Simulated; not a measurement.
# Cs_Mg in MgF2 (P4_2/mnm), charge +1, part 2 of 2

How does the lattice of MgF2 (P4_2/mnm) respond to Cs_Mg at charge +1, and which states lie at the filling edge? The model is a cell of 72 host atoms with 1 Mg taken out and 1 Cs put in.

Plane-wave PAW DFT, PBEsol; relaxation and single points of a defect supercell at fixed charge in a uniform background.

So far: The structure; Relaxation, PBEsol.

**3. Single point**

Level of this step: plane-wave PAW DFT, PBEsol; single point of a charged defect supercell on the structure relaxed with PBEsol; PAW set soft_1.

The relaxed structure is kept and the sampling changed to a 2×2×2 shifted mesh. This run also reports how far each state near the gap is spread, and the spin density at the nuclei.

The sampling is now a 2×2×2 shifted mesh.

Contents of qp1_M2.point/input.yaml:

```yaml
crystal:
  checkpoint: "../qp1_M2.relax.run"
  host: checkpoint
total_charge: 1
basis:
  ecutwfc: 420
  xc_grid: 2
hamiltonian:
  xc: pbesol
  pseudopotentials: { kind: paw, paw: { folder: soft_1 }, xc_functional: pbe }
kpoints:
  mp_grid: { grid: [2, 2, 2], shift: [0.5, 0.5, 0.5] }
magnetization:
  spin_polarized: true
  initial_magnetization: 2
  spin_locking: { lock_magnetization: hard }
scf:
  occupations: { method: fermi_dirac, width: 0.01 }
  max_iter: 60
output:
  forces: true
  eigenvalues: true
  charged_corrections:
    epsilon: [2.03, 2.03, 2.06]
    static_epsilon: [5.73, 5.73, 4.84]
    defect_position: [0.5, 0.5, 0.666667]
  eigenstates: { localisation: true }
  populations: true
  efg: {}
checkpoint:
  read: "../qp1_M2.relax.run"
  write: "../qp1_M2.point.run"
  compress: false
  write_wavefunctions: false
  write_every: 100000
```

The run is started by

```bash
$ dft run input.yaml --threads 4 --pin off --max-ram 15073MiB --backend cpu --events-out ev --progress --plain --runs-dir out
```

Numbers of over 12 decimals in the logs are rounded to 6 here.

Log:

```text
[...]
crystal.checkpoint: the structure is that of <dir>, a `relax` run, at its step 15: its result, under pbesol at a charge of 1 e; 72 atoms read, 0 with a starting moment; crystal.structure_sha256 for this input is
Cs: output.efg is read without spin–orbit coupling, which moves field gradients at and beside such atoms by some per cent and up to a factor of two; PAW files take it under magnetization.noncollinear and magnetization.spin_orbit
[...]
Crystal: 72 atoms, lattice volume = 791.292 Å³
Basis set: ecut = 420 eV, 15483 PW (Γ), exchange–correlation on 128×128×128 points (8 copies of the dense FFT grid, shifted against one another)
Bands: 360, of which v1, the nominal top of the filled ones, is band 287 counted from 1 (286 counted from 0)
Symmetry: 1 space group operations
[...]
k-points: 4 of 8 (time reversal used)
[...]
Starting moments: Σ|m| = 2 μB on 72 of 72 sites; this step starts from the density that it was given
[...]
SCF iter   8: F=-88099.140186 eV  HF=-88099.140186 eV  |F-HF|=2.87e-9  |Δ(HF+E_count)|=   2.72e-9  Δρ=7.52e-7 (↑4.05e-7 ↓7.52e-7)  dr2=7.86e-9  dr2_m=5.53e-10  M=2.000 μB ∫|m|=2.120 μB  ethr=1.12e-11  ⟨swp⟩=3.0  Hψ=6432  notcnv=0
SCF 1 converged in 8 iterations: F = -88099.140186 eV  dr2 = 7.86e-9
[...]
SCF converged after 8 iterations
Stability checked in part: among states of this total moment the steps that led to this state did not find it unstable. No probe was made; neither looks for a lower state of another moment (fixed_total_moment; see scf.lower_state_search)
Magnetization: 2.0000 μB (288.0000 up, 286.0000 down)
Absolute magnetization: 2.1151 μB (∫|ρ↑−ρ↓|, with the PAW one-centre terms)
[...]
Per-site moments (μB) at R_I (Å): [(-9.054385845925408e-6, 0.818266), (4.737134482902092e-6, 0.808573), (0.000251999, 0.823124), [... 69 left out ...]
Free energy (F): -88099.140186 eV
[...]
Internal energy: -88099.140186 eV  (E = F + TS)
E sigma→0 (E₀):  -88099.140186 eV
Entropy (-TS):   -0.000000 eV (-0.000 meV/atom)
Fermi energy:    2.828729 (↑ 6.392389, ↓ 2.828707) eV
[...]
--- Forces (eV/Å), atoms counted from 1 ---
  atom   1  Mg     0.00864942     0.00552712     0.00367258
  atom   2  Mg     0.00188392    -0.00522209    -0.00466726
  [... 12 atoms left out ...]
  atom  15  F     -0.00224977    -0.00373179     0.00599784
  [... 12 atoms left out ...]
  atom  28  F     -0.00312800     0.00508235    -0.00012557
  [... 5 atoms left out ...]
  atom  34  F     -0.00480764     0.00320541    -0.00119557
  atom  35  F     -0.00035786     0.00341223    -0.00120891
  [... 12 atoms left out ...]
  atom  48  F      0.00451449    -0.00273428     0.00191111
  [... 5 atoms left out ...]
  atom  54  F      0.00455102    -0.00920586    -0.00179733
  [... 1 atom left out ...]
  atom  56  Mg    -0.00055921    -0.00174122     0.00918113
  [... 5 atoms left out ...]
  atom  62  Mg     0.00193089    -0.00257544    -0.00606806
  [... 5 atoms left out ...]
  atom  68  Cs    -0.00477211     0.00238031    -0.00053464
  [... 2 atoms left out ...]
  atom  71  F      0.00421024     0.00555053    -0.00676552
  [... 1 atom left out ...]
  max |Σ_I F_I| component: 7.71e-6 eV/Å
--- PAW observables at the nuclei: V_zz in 10²¹ V/m², potentials from the cell's mean, atoms counted from 1 ---
  [... 28 lines on atoms farther from the defect left out ...]
  atom  15  F  V_zz =   +12.117956   η = 0.6552   by run symmetry: allowed
            electrostatic potential = -734.692930 V   contact ρ = 3117.804334 e/Å³   contact ρ_s (e/Å³): all electrons +0.528187, valence +1.038868
  [... 24 lines on atoms farther from the defect left out ...]
  atom  28  F  V_zz =    +6.681475   η = 0.9799   by run symmetry: allowed
[...]
atom  34  F  V_zz =    +6.683688   η = 0.9796   by run symmetry: allowed
[...]
atom  35  F  V_zz =    -3.739848   η = 0.2335   by run symmetry: allowed
[...]
atom  48  F  V_zz =    -5.761297   η = 0.8626   by run symmetry: allowed
[...]
atom  54  F  V_zz =    -5.756203   η = 0.8622   by run symmetry: allowed
[...]
atom  56  Mg V_zz =    -0.849341   η = 0.5992   by run symmetry: allowed
[...]
atom  62  Mg V_zz =    -0.849423   η = 0.5981   by run symmetry: allowed
[...]
atom  68  Cs V_zz =   -83.793999   η = 0.2229   by run symmetry: allowed
[...]
atom  71  F  V_zz =   +12.126270   η = 0.6543   by run symmetry: allowed
[...]
F Makov-Payne    = n/a  (the rows are of the electrons' constant alone; dft place-levels tells what screens the charge)
[...]
--- Band table (eV; the first three rows and the last of 8) ---
[...]
[... further k-points left out ...]
--- Löwdin populations: 72 sites ---
  site symbol       q [e]    m [muB]
     0     Mg      8.3425    -0.0000
     1     Mg      8.3410    -0.0001
  [... 12 atoms left out ...]
    14      F      7.5903     0.2519
  [... 12 atoms left out ...]
    27      F      7.6273     0.2045
  [... 5 atoms left out ...]
    33      F      7.6272     0.2046
    34      F      7.7674     0.0032
  [... 12 atoms left out ...]
    47      F      7.6838     0.1336
  [... 5 atoms left out ...]
    53      F      7.6840     0.1333
  [... 1 atom left out ...]
    55     Mg      8.3430    -0.0010
  [... 5 atoms left out ...]
    61     Mg      8.3430    -0.0010
  [... 5 atoms left out ...]
    67     Cs      7.5457     0.5851
  [... 2 atoms left out ...]
    70      F      7.5903     0.2518
  [... 1 atom left out ...]
  spilling = 0.004313 (of n_electrons = 574.000000)
```

Wall time 2.8 min (4 threads of Arm Neoverse V2, shared host); peak memory 5.4 GiB.

Under PBEsol at a 2×2×2 shifted mesh the largest force component on this structure is 0.01 eV/Å.

From eigenstates.tsv, first k-point; energies on the run's zero. The participation number counts the atoms that a state is spread over, of 72; bands count from 0.

| spin | band | energy (eV) | occupation | participation | largest share on | share |
| --- | --- | --- | --- | --- | --- | --- |
| down | 280 | 2.211 | 1.00 | 12.6 | F24 | 0.22 |
| down | 281 | 2.265 | 1.00 | 29.2 | F47 | 0.06 |
| down | 282 | 2.289 | 1.00 | 17.3 | F65 | 0.11 |
| down | 283 | 2.355 | 1.00 | 18.8 | F24 | 0.08 |
| down | 284 | 2.481 | 1.00 | 29.6 | F24 | 0.07 |
| down | 285 | 2.677 | 1.00 | 11.6 | Cs68 | 0.15 |
| down | 286 | 2.981 | 0.00 | 4.8 | Cs68 | 0.29 |
| down | 287 | 3.111 | 0.00 | 6.7 | Cs68 | 0.24 |
| down | 288 | 10.178 | 0.00 | 68.8 | F33 | 0.02 |
| down | 289 | 11.357 | 0.00 | 52.3 | F33 | 0.04 |
| down | 290 | 11.385 | 0.00 | 54.4 | F18 | 0.03 |
| up | 282 | 2.261 | 1.00 | 28.1 | F60 | 0.06 |
| up | 283 | 2.281 | 1.00 | 17.3 | F4 | 0.11 |
| up | 284 | 2.336 | 1.00 | 15.7 | F48 | 0.10 |
| up | 285 | 2.387 | 1.00 | 19.8 | Cs68 | 0.12 |
| up | 286 | 2.511 | 1.00 | 34.3 | F58 | 0.05 |
| up | 287 | 2.611 | 1.00 | 9.5 | Cs68 | 0.19 |
| up | 288 | 10.166 | 0.00 | 68.8 | F33 | 0.02 |
| up | 289 | 11.345 | 0.00 | 52.4 | F33 | 0.04 |
| up | 290 | 11.371 | 0.00 | 54.8 | F18 | 0.03 |
| up | 291 | 11.514 | 0.00 | 55.2 | F11 | 0.03 |
| up | 292 | 12.271 | 0.00 | 49.0 | Cs68 | 0.06 |

Under PBEsol at the first k-point of a 2×2×2 shifted mesh, the highest filled state is spin down, spread over 12 of 72 atoms, and the lowest empty one, 0.30 eV above it, is spin down, spread over 5 of 72 atoms.

Valence electrons by atom (Löwdin), nearest atoms first, with the excess over far atoms of the same element, which can also hold differences between inequivalent host sites (the log counts sites from 0):

| atom | distance from the centre (Å) | electrons | excess |
| --- | --- | --- | --- |
| Cs68 | 0.26 | 7.546 | - |
| F15 | 2.26 | 7.590 | -0.180 |
| F71 | 2.26 | 7.590 | -0.180 |
| F48 | 2.31 | 7.684 | -0.086 |
| F54 | 2.31 | 7.684 | -0.086 |
| F28 | 2.51 | 7.627 | -0.143 |
| F34 | 2.51 | 7.627 | -0.143 |
| Mg62 | 3.19 | 8.343 | 0.001 |

The largest moments in the atoms' spheres: Cs68 0.38, F15 0.25, F71 0.25, F34 0.20, F28 0.20, F48 0.13 μB.

Contact couplings A = (2/3) μ0 ge μB gN μN ρs / (2S h), for each element's most abundant magnetic isotope:

| atom | isotope | distance from the centre (Å) | contact spin density (e/Å³) | A (MHz) |
| --- | --- | --- | --- | --- |
| F15 | 19F | 2.26 | 0.528 | 164.7 |
| F71 | 19F | 2.26 | 0.528 | 164.6 |
| F28 | 19F | 2.51 | 0.166 | 51.9 |
| F34 | 19F | 2.51 | 0.166 | 51.8 |
| F54 | 19F | 2.31 | 0.129 | 40.3 |
| F48 | 19F | 2.31 | 0.129 | 40.2 |
| Cs68 | 133Cs | 0.26 | -0.377 | -16.5 |
| F17 | 19F | 4.61 | 0.0528 | 16.5 |
| F69 | 19F | 4.61 | 0.0527 | 16.4 |
| F21 | 19F | 4.77 | 0.00806 | 2.5 |

From the caveats of place-levels on the PBEsol run of this state at a 2×2×2 shifted mesh, each cut to its opening words:

- charge +1 (2 μB): it parts from the run at its places by a charge that spreads by about 1.7 Å along one vector (1.6 Å or more is wide), by its potential at epsilon [2.03, 2.03, [...]
- charge +1 (2 μB): its alignment with the host at atomic sites is doubtful: the mean over the far sites moves by +0.1085 eV from their farther parts to their nearer, more than [...]
- charge +1 (2 μB): its displacements don't fall off away from the defect: farther atoms stand 0.033 Å off the host's places

**4. Outcome**

| Quantity | Value |
| --- | --- |
| charge | +1 |
| total moment | 2.00 μB, locked in the input |
| energy over the lowest state of this charge, uncorrected | 0.07 eV |
| energy gained in the first finished relaxation of this state as set up | 6.14 eV, from the randomly displaced start |
| largest displacement from the ideal sites | 0.52 Å |
| neighbours of Cs68 | F 2.29, F 2.29, F 2.36, F 2.36, F 2.47, F 2.47 Å |
| correction by place-levels, image charge and alignment (PBEsol) | 0.66 eV |
| move of Cs68 off its site | 0.26 Å |
| highest filled state at the first k-point | spin down, spread over 12 of 72 atoms |
| lowest empty state at the first k-point | 0.30 eV above it, spin down, spread over 5 of 72 atoms |
| largest moment in an atom's sphere | 0.38 μB on Cs68 |
| largest contact hyperfine coupling | 165 MHz (19F, F15) |

**Reading.** At charge +1 the cell relaxes by 6.14 eV from its start (a figure that depends in part on that start) in its first finished relaxation; after the last one (PBEsol) atoms stand up to 0.52 Å from the ideal sites; at the first k-point the highest filled state is spread over 12 of 72 atoms and the lowest empty one lies 0.30 eV above it. place-levels (PBEsol) holds charge +1 at 0 μB (lowest) and 2 μB (0.08 eV over the lowest), and puts (+1/0) at 0.23 eV above the valence top, with a gap of 6.89 eV. Another run of this charge, with another spin or start, lies 0.07 eV lower under PBEsol at a 2×2×2 shifted mesh, a margin that sampling or further relaxation can turn. The energy fell by 6.135 eV from the randomly displaced start; against the sites as typed, F28 ends farthest off, by 0.52 Å, once the mean shift is taken out. Keep in mind: PBEsol makes the gap too small and tends to spread out bound carriers; spin–orbit coupling, which can matter with heavy atoms, is left out.

[Logs are printed without paths, hosts, clocks, repeated set-up lines and the standing remarks that a program may print on its own settings, such as how far it seeks lower states.]

[Hosts, paths, dates, database ids (printed as entryN), source tags and the programs' standing remarks are cut or masked in the printed files.]

[A defect's name tells the site on which it was built; relaxed atoms can leave that site.]

[For some hosts the program warned that the k-mesh of the response run may be too coarse for force constants and the static dielectric constant; such warnings are not shown here.]
